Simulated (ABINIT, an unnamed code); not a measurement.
## TlCl (Fm-3m): G0W0 on several meshes in ABINIT

How does the mesh move the gap of TlCl (Fm-3m)?

Program: ABINIT 10.8.3. Level of theory: LDA and many-body steps on it, plane waves. Results are calculated unless marked as measured.

### 1. The structure

Symmetry: Fm-3m, No. 225, cubic system. Conventional cell: a = 6.439 Å, b = 6.439 Å, c = 6.439 Å, α = 90.00°, β = 90.00°, γ = 90.00°. Nearest to Tl lie 6 Cl at 3.22 Å. Nearest to Cl lie 6 Tl at 3.22 Å. Farther neighbours and most contacts between anions are not listed.

The cell and positions are those that the Materials Project relaxed with its own functionals (PBE, PBE+U or r2SCAN), kept fixed. This is not the form that TlCl usually takes at ambient conditions. Spin-orbit coupling is left out unless a step names it.

### 2. Empty states on the mesh, 4×4×4 mesh, 217 bands

This step: ABINIT 10.8.3; DFT, LDA, plane waves, norm-conserving pseudopotentials.

The sums over transitions need many empty states on a uniform mesh; this step solves for them.

run.abi reads:

```
acell 3*1.0 Angstrom
rprim 
  0.000000000000 3.219550764400 3.219550764400
  3.219550764400 0.000000000000 3.219550764400
  3.219550764400 3.219550764400 0.000000000000
ntypat 2
znucl 81 17
natom 2
typat 1 2
xred 
  0.000000000000 0.000000000000 0.000000000000
  0.500000000000 0.500000000000 0.500000000000
pp_dirpath "pseudos"
pseudos "Tl.upf, Cl.upf"
ecut 27
ngkpt 4 4 4
nshiftk 1
shiftk 0 0 0
kptopt 1
chksymbreak 0
irdden 1
istwfk *1
nband 217
prtvol 0
optdriver 6
gwr_task "HDIAGO"
paral_kgb 0
occopt 1
indata_prefix "in"
outdata_prefix "out"
tmpdata_prefix "tmp"
```

Run with:

```
$ OMP_NUM_THREADS=1 mpirun -n 4 abinit run.abi > log
```

What it wrote:

```text
.Version 10.8.3 of ABINIT. v10.8.2 released Aug 2026.

 Symmetries : space group Fm -3 m (#225); Bravais cF (face-center cubic)
[... echo of the input left out ...]
== DATASET  1 ==================================================================
-   mpi_nproc: 4, omp_nthreads: 1 (-1 if OMP is not activated)

--- !DatasetInfo
iteration_state: {dtset: 1, }
dimensions: {natom: 2, nkpt: 8, mband: 217, nsppol: 1, nspinor: 1, nspden: 1, mpw: 3042, }
cutoff_energies: {ecut:  27.0, pawecutdg:  -1.0, }
[...]
Direct band gap semiconductor
 Fundamental gap:     2.175 (eV)
   VBM:     0.742 (eV) at k: [ 5.0000E-01,  0.0000E+00,  0.0000E+00]
   CBM:     2.917 (eV) at k: [ 5.0000E-01,  0.0000E+00,  0.0000E+00]
 Direct gap:         2.175 (eV) at k: [ 5.0000E-01,  0.0000E+00,  0.0000E+00]

== END DATASET(S) ==============================================================
================================================================================

 -outvars: echo values of variables after computation  --------
           etotal      0.0000000000E+00
            nband         217
             nkpt           8
          spgroup         225
 [... the other variables as echoed above ...]

 Calculation completed.
```

Run time: 84 s. Hardware: 4 MPI ranks of Arm Neoverse N1, shared host; peak memory 2.2 GiB.

Numbers from this step:

```yaml
gap: 2.175 eV
k_of_the_valence_top: 0.5, 0, 0
k_of_the_conduction_bottom: 0.5, 0, 0
least_direct_gap: 2.175 eV
k_points_computed: 8
lowest_point_of_the_top_converged_band_above_the_valence_top: 112.7989 eV
```

On this mesh the gap is 2.175 eV.

The density comes from a self-consistent run that is not shown.

### 3. Screening, 4×4×4 mesh, 91 bands, screening to 141.5 eV

The RPA dielectric matrix is built and inverted for each q.

This step: RPA screening on LDA, plane waves, norm-conserving pseudopotentials.

Edit run.abi of step 2 so:

```diff
@@ -20,10 +20,11 @@
 chksymbreak 0
-irdden 1
 istwfk *1
-nband 217
-prtvol 0
-optdriver 6
-gwr_task "HDIAGO"
-paral_kgb 0
 occopt 1
+irdwfk 1
+optdriver 3
+nband 91
+ecuteps 5.2
+inclvkb 2
+awtr 1
+symchi 1
 indata_prefix "in"
```

What it wrote:

```text
.Version 10.8.3 of ABINIT. v10.8.2 released Aug 2026.

 Symmetries : space group Fm -3 m (#225); Bravais cF (face-center cubic)
[... echo of the input left out ...]
== DATASET  1 ==================================================================
-   mpi_nproc: 4, omp_nthreads: 1 (-1 if OMP is not activated)

--- !DatasetInfo
iteration_state: {dtset: 1, }
dimensions: {natom: 2, nkpt: 8, mband: 91, nsppol: 1, nspinor: 1, nspden: 1, mpw: 3042, }
cutoff_energies: {ecut:  27.0, pawecutdg:  -1.0, }
electrons: {nelect:   2.00000000E+01, charge:   0.00000000E+00, occopt:   1.00000000E+00, tsmear:   1.00000000E-02, }

 SCREENING: Calculation of the susceptibility and dielectric matrices

 Based on a program developped by R.W. Godby, V. Olevano, G. Onida, and L. Reining.
 Incorporated in ABINIT by V. Olevano, G.-M. Rignanese, and M. Torrent.
.Using double precision arithmetic ; gwpc =  8

[... cell and pseudopotentials left out ...]
--------------------------------------------------------------------------------

 ==== K-mesh for the wavefunctions ====
 Number of points in the irreducible wedge :     8
[... list of points left out ...]
 Together with 48 symmetry operations and time-reversal symmetry
 yields    64 points in the full Brillouin Zone.

 ==== Q-mesh for the screening function ====
 Number of points in the irreducible wedge :     8
[... list of points left out ...]
 Together with 48 symmetry operations and time-reversal symmetry
 yields    64 points in the full Brillouin Zone.

 setmesh: FFT mesh size selected  =    30x   30x   30
          total number of points  =        27000

 vcoul_init : cutoff-mode = AUXILIARY_FUNCTION
 q-points for optical limit:   1
     1)      0.000010    0.000020    0.000030

- screening: taking advantage of time-reversal symmetry
- Maximum band index for partially occupied states nbvw = 10
- Remaining bands to be divided among processors   nbcw = 81
- Number of bands treated by each node ~20

 Number of electrons calculated from density =   20.0000; Expected =   20.0000
 average of density, n =  0.044404
 r_s =    1.7519
 omega_plasma =   20.3266 [eV]

 calculating chi0 at frequencies [eV] :
  1    0.000000E+00    0.000000E+00
  2    0.000000E+00    2.032658E+01

--------------------------------------------------------------------------------
  q-point number  1        q = ( 0.000000, 0.000000, 0.000000) [r.l.u.]
--------------------------------------------------------------------------------
[... chi0 elements left out ...]
 For q-point:  0.000010 0.000020 0.000030
  dielectric constant =   4.5159
  dielectric constant without local fields =   5.5423

  Average fulfillment of the sum rule on Im[epsilon] for q-point    1 :     79.62  [%]
[... wings left out ...]
  q-point number  2        q = ( 0.250000, 0.000000, 0.000000) [r.l.u.]
--------------------------------------------------------------------------------
[... chi0 elements left out ...]
  Average fulfillment of the sum rule on Im[epsilon] for q-point    2 :    107.48  [%]

 [... 6 further q-points ...]
```

Run time: 57 s. Hardware: 4 MPI ranks; peak memory 0.8 GiB; 3.8 min of CPU time.

This step gave:

```
ε∞ with local fields, on this mesh, along the program's q direction : 4.516
the same without local fields                                       : 5.542
plasma frequency                                                    : 20.33 eV
plane waves in the screening matrix                                 : 259
```

Local fields lower ε∞ by 19 %.

### 4. 4×4×4

The self-energy is evaluated for the states that the input lists, and the levels follow from it, in one-shot runs by the linearised quasiparticle equation.

This step: G0W0 on LDA, plane waves, norm-conserving pseudopotentials.

Edit run.abi of step 3 so:

```diff
@@ -23,8 +23,17 @@
 irdwfk 1
-optdriver 3
+optdriver 4
 nband 91
+gwcalctyp 0
+ecutsigx 27
+symsigma 1
+nkptgw 2
+kptgw 
+  0.5000000000 0.0000000000 0.0000000000
+  0.0000000000 0.0000000000 0.0000000000
+bdgw 
+  8 13
+  8 13
 ecuteps 5.2
-inclvkb 2
-awtr 1
-symchi 1
+irdscr 1
+ppmodel 1
 indata_prefix "in"
```

What it wrote:

```text
.Version 10.8.3 of ABINIT. v10.8.2 released Aug 2026.

 Symmetries : space group Fm -3 m (#225); Bravais cF (face-center cubic)
[... echo of the input left out ...]
== DATASET  1 ==================================================================
-   mpi_nproc: 4, omp_nthreads: 1 (-1 if OMP is not activated)

--- !DatasetInfo
iteration_state: {dtset: 1, }
dimensions: {natom: 2, nkpt: 8, mband: 91, nsppol: 1, nspinor: 1, nspden: 1, mpw: 3042, }
cutoff_energies: {ecut:  27.0, pawecutdg:  -1.0, }
electrons: {nelect:   2.00000000E+01, charge:   0.00000000E+00, occopt:   1.00000000E+00, tsmear:   1.00000000E-02, }

 SIGMA: Calculation of the GW corrections

 Based on a program developped by R.W. Godby, V. Olevano, G. Onida, and L. Reining.
 Incorporated in ABINIT by V. Olevano, G.-M. Rignanese, and M. Torrent.
.Using double precision arithmetic ; gwpc =  8

[... cell and pseudopotentials left out ...]
--------------------------------------------------------------------------------

 ==== K-mesh for the wavefunctions ====
 Number of points in the irreducible wedge :     8
[... list of points left out ...]
 Together with 48 symmetry operations and time-reversal symmetry
 yields    64 points in the full Brillouin Zone.

 ==== Q-mesh for screening function ====
 Number of points in the irreducible wedge :     8
[... list of points left out ...]
 Together with 48 symmetry operations and time-reversal symmetry
 yields    64 points in the full Brillouin Zone.

 vcoul_init : cutoff-mode = AUXILIARY_FUNCTION
 q-points for optical limit:   1
     1)      0.000010    0.000020    0.000030
 setmesh: FFT mesh size selected  =    45x   45x   45
          total number of points  =        91125

 Number of electrons calculated from density =   20.0000; Expected =   20.0000
 average of density, n =  0.044404
 r_s =    1.7519
 omega_plasma =   20.3266 [eV]

 === KS Band Gaps ===
  >>>> For spin  1
   Minimum direct gap =   2.1755 [eV], located at k-point      :   0.5000  0.0000  0.0000
   Fundamental gap    =   2.1755 [eV], Top of valence bands at :   0.5000  0.0000  0.0000
                                       Bottom of conduction at :   0.5000  0.0000  0.0000
 SIGMA fundamental parameters:
 PLASMON POLE MODEL  1
 number of plane-waves for SigmaX                 2975
 number of plane-waves for SigmaC and W            259
 number of plane-waves for wavefunctions          2975
 number of bands                                    91
 number of independent spin polarizations            1
 number of spinorial components                      1
 number of k-points in IBZ                           8
 number of q-points in IBZ                           8
 number of symmetry operations                      48
 number of k-points in BZ                           64
 number of q-points in BZ                           64
 number of frequencies for dSigma/dE                 9
 frequency step for dSigma/dE [eV]                0.25
 number of omega for Sigma on real axis              0
 max omega for Sigma on real axis  [eV]           0.00
 zcut for avoiding poles [eV]                     0.10

 EPSILON^-1 parameters (SCR file):
 dimension of the eps^-1 matrix on file            259
 dimension of the eps^-1 matrix used               259
 number of plane-waves for wavefunctions          2975
 number of bands                                    91
 number of q-points in IBZ                           8
 number of frequencies                               2
 number of real frequencies                          1
 number of imag frequencies                          1

 matrix elements of self-energy operator (all in [eV])

 Perturbative Calculation

--- !SelfEnergy_ee
iteration_state: {dtset: 1, }
kpoint     : [   0.500,    0.000,    0.000, ]
spin       : 1
KS_gap     :    2.175
QP_gap     :    3.798
Delta_QP_KS:    1.622
data: !SigmaeeData |
     Band     E0 <VxcDFT>   SigX SigC(E0)      Z dSigC/dE  Sig(E)    E-E0       E
        8  -0.881 -13.991 -18.257   2.957   0.769  -0.300 -14.998  -1.008  -1.888
        9  -0.881 -13.991 -18.257   2.957   0.769  -0.300 -14.998  -1.008  -1.888
       10   0.742 -14.388 -17.213   1.525   0.789  -0.267 -15.414  -1.026  -0.285
       11   2.917  -8.435  -5.073  -2.644   0.831  -0.204  -7.839   0.596   3.513
       12   5.337  -9.489  -5.756  -2.769   0.825  -0.212  -8.694   0.795   6.132
       13   5.337  -9.489  -5.756  -2.769   0.825  -0.212  -8.694   0.795   6.132

--- !SelfEnergy_ee
iteration_state: {dtset: 1, }
kpoint     : [   0.000,    0.000,    0.000, ]
spin       : 1
KS_gap     :    8.549
QP_gap     :   10.493
Delta_QP_KS:    1.944
data: !SigmaeeData |
     Band     E0 <VxcDFT>   SigX SigC(E0)      Z dSigC/dE  Sig(E)    E-E0       E
[...]
11   7.496 -10.428  -6.253  -3.119   0.806  -0.240  -9.576   0.852   8.348
       12   7.496 -10.428  -6.253  -3.119   0.806  -0.240  -9.576   0.852   8.348
       13   7.496 -10.428  -6.253  -3.119   0.806  -0.240  -9.576   0.852   8.348

== END DATASET(S) ==============================================================
================================================================================

 -outvars: echo values of variables after computation  --------
           etotal      0.0000000000E+00
            nband          91
             nkpt           8
          spgroup         225
 [... the other variables as echoed above ...]

 Calculation completed.
```

Wall time 23 s (4 MPI ranks); peak memory 0.85 GiB; 90 s of CPU time.

Numbers from this step:

| Property | Result |
| --- | --- |
| G0W0 gap on the points computed | 3.798 eV |
| starting gap on the mesh | 2.175 eV |
| k of the valence top | 0.5, 0, 0 |
| k of the conduction bottom | 0.5, 0, 0 |
| Z at the valence top | 0.789 |
| Z at the conduction bottom | 0.831 |
| least direct G0W0 gap on the computed points | 3.798 eV |

The gap on the mesh goes from 2.18 eV to 3.80 eV, a correction of +1.62 eV.

### 5. Empty states on the mesh, 6×6×6 mesh, 99 bands

This step: DFT, LDA, plane waves, norm-conserving pseudopotentials.

Edit run.abi of step 4 so:

```diff
@@ -15,3 +15,3 @@
 ecut 27
-ngkpt 4 4 4
+ngkpt 6 6 6
 nshiftk 1
@@ -20,20 +20,10 @@
 chksymbreak 0
+irdden 1
 istwfk *1
+nband 99
+prtvol 0
+optdriver 6
+gwr_task "HDIAGO"
+paral_kgb 0
 occopt 1
-irdwfk 1
-optdriver 4
-nband 91
-gwcalctyp 0
-ecutsigx 27
-symsigma 1
-nkptgw 2
-kptgw 
-  0.5000000000 0.0000000000 0.0000000000
-  0.0000000000 0.0000000000 0.0000000000
-bdgw 
-  8 13
-  8 13
-ecuteps 5.2
-irdscr 1
-ppmodel 1
 indata_prefix "in"
```

What it wrote:

```text
[banner, memory and clock lines left out]
.Version 10.8.3 of ABINIT. v10.8.2 released Aug 2026.

 Symmetries : space group Fm -3 m (#225); Bravais cF (face-center cubic)
[... echo of the input left out ...]
== DATASET  1 ==================================================================
-   mpi_nproc: 4, omp_nthreads: 1 (-1 if OMP is not activated)

--- !DatasetInfo
iteration_state: {dtset: 1, }
dimensions: {natom: 2, nkpt: 16, mband: 99, nsppol: 1, nspinor: 1, nspden: 1, mpw: 3042, }
cutoff_energies: {ecut:  27.0, pawecutdg:  -1.0, }
[...]
Integrated=    2.0000E+01

 === KS gaps after direct diagonalization ===
 Direct band gap semiconductor
 Fundamental gap:     2.175 (eV)
   VBM:     0.742 (eV) at k: [ 5.0000E-01,  0.0000E+00,  0.0000E+00]
   CBM:     2.917 (eV) at k: [ 5.0000E-01,  0.0000E+00,  0.0000E+00]
 Direct gap:         2.175 (eV) at k: [ 5.0000E-01,  0.0000E+00,  0.0000E+00]

== END DATASET(S) ==============================================================

 -outvars: echo values of variables after computation  --------
           etotal      0.0000000000E+00
            nband          99
             nkpt          16
          spgroup         225
 [... the other variables as echoed above ...]

 Calculation completed.
```

It took 2.7 min on 4 MPI ranks; peak memory 2.2 GiB.

Numbers from this step:

* gap: 2.175 eV
* k of the valence top: 0.5, 0, 0
* k of the conduction bottom: 0.5, 0, 0
* least direct gap: 2.175 eV
* k points computed: 16
* lowest point of the top converged band, above the valence top: 60.2524 eV

On this mesh the gap is 2.175 eV.

### 6. Screening, 6×6×6 mesh, 91 bands, screening to 141.5 eV

This step: RPA screening on LDA, plane waves, norm-conserving pseudopotentials.

Edit run.abi of step 5 so:

```diff
@@ -20,10 +20,11 @@
 chksymbreak 0
-irdden 1
 istwfk *1
-nband 99
-prtvol 0
-optdriver 6
-gwr_task "HDIAGO"
-paral_kgb 0
 occopt 1
+irdwfk 1
+optdriver 3
+nband 91
+ecuteps 5.2
+inclvkb 2
+awtr 1
+symchi 1
 indata_prefix "in"
```

What it wrote:

```text
.Version 10.8.3 of ABINIT. v10.8.2 released Aug 2026.

 Symmetries : space group Fm -3 m (#225); Bravais cF (face-center cubic)
[... echo of the input left out ...]
== DATASET  1 ==================================================================
-   mpi_nproc: 4, omp_nthreads: 1 (-1 if OMP is not activated)

--- !DatasetInfo
iteration_state: {dtset: 1, }
dimensions: {natom: 2, nkpt: 16, mband: 91, nsppol: 1, nspinor: 1, nspden: 1, mpw: 3042, }
cutoff_energies: {ecut:  27.0, pawecutdg:  -1.0, }
electrons: {nelect:   2.00000000E+01, charge:   0.00000000E+00, occopt:   1.00000000E+00, tsmear:   1.00000000E-02, }

 SCREENING: Calculation of the susceptibility and dielectric matrices

 Based on a program developped by R.W. Godby, V. Olevano, G. Onida, and L. Reining.
 Incorporated in ABINIT by V. Olevano, G.-M. Rignanese, and M. Torrent.
.Using double precision arithmetic ; gwpc =  8

[... cell and pseudopotentials left out ...]
--------------------------------------------------------------------------------

 ==== K-mesh for the wavefunctions ====
 Number of points in the irreducible wedge :    16
[... list of points left out ...]
 Together with 48 symmetry operations and time-reversal symmetry
 yields   216 points in the full Brillouin Zone.

 ==== Q-mesh for the screening function ====
 Number of points in the irreducible wedge :    16
[... list of points left out ...]
 Together with 48 symmetry operations and time-reversal symmetry
 yields   216 points in the full Brillouin Zone.

 setmesh: FFT mesh size selected  =    30x   30x   30
          total number of points  =        27000

 vcoul_init : cutoff-mode = AUXILIARY_FUNCTION
 q-points for optical limit:   1
     1)      0.000010    0.000020    0.000030

- screening: taking advantage of time-reversal symmetry
- Maximum band index for partially occupied states nbvw = 10
- Remaining bands to be divided among processors   nbcw = 81
- Number of bands treated by each node ~20

 Number of electrons calculated from density =   20.0000; Expected =   20.0000
 average of density, n =  0.044404
 r_s =    1.7519
 omega_plasma =   20.3266 [eV]

 calculating chi0 at frequencies [eV] :
  1    0.000000E+00    0.000000E+00
  2    0.000000E+00    2.032658E+01

--------------------------------------------------------------------------------
  q-point number  1        q = ( 0.000000, 0.000000, 0.000000) [r.l.u.]
--------------------------------------------------------------------------------
[... chi0 elements left out ...]
 For q-point:  0.000010 0.000020 0.000030
  dielectric constant =   4.2594
  dielectric constant without local fields =   5.2642

  Average fulfillment of the sum rule on Im[epsilon] for q-point    1 :     79.70  [%]
[... wings left out ...]
  q-point number  2        q = ( 0.166667, 0.000000, 0.000000) [r.l.u.]
--------------------------------------------------------------------------------
[... chi0 elements left out ...]
  Average fulfillment of the sum rule on Im[epsilon] for q-point    2 :    115.27  [%]

 [... 14 further q-points ...]
```

Elapsed: 6.6 min, on 4 MPI ranks; peak memory 1.3 GiB.

This step gave:

* ε∞ with local fields, on this mesh, along the program's q direction: 4.259
* the same without local fields: 5.264
* plasma frequency: 20.33 eV
* plane waves in the screening matrix: 259

(Continued in part 2 of 2.)

[Paths, hosts, dates, memory and timing lines, banners, echoed tables and standing remarks are left out of the program output.]

[Logs are printed without paths, hosts, clocks, repeated set-up lines and the standing remarks that a program may print on its own settings, such as how far it seeks lower states.]

[Runs of the session that timed out or met a known fault of the program may be left out.]

[Hosts, paths, dates, database ids (printed as entryN), source tags and the programs' standing remarks are cut or masked in the printed files.]

[G0W0 gaps are taken among the corrected bands and points alone; a level outside them can change the order at an edge.]

[Where the unnamed code stands beside ABINIT at settings called matched, ABINIT's density can come from a denser mesh and the files from another edition; pairs whose starting gaps differed by over 0.03 eV were left out, so agreement reads better than it is.]
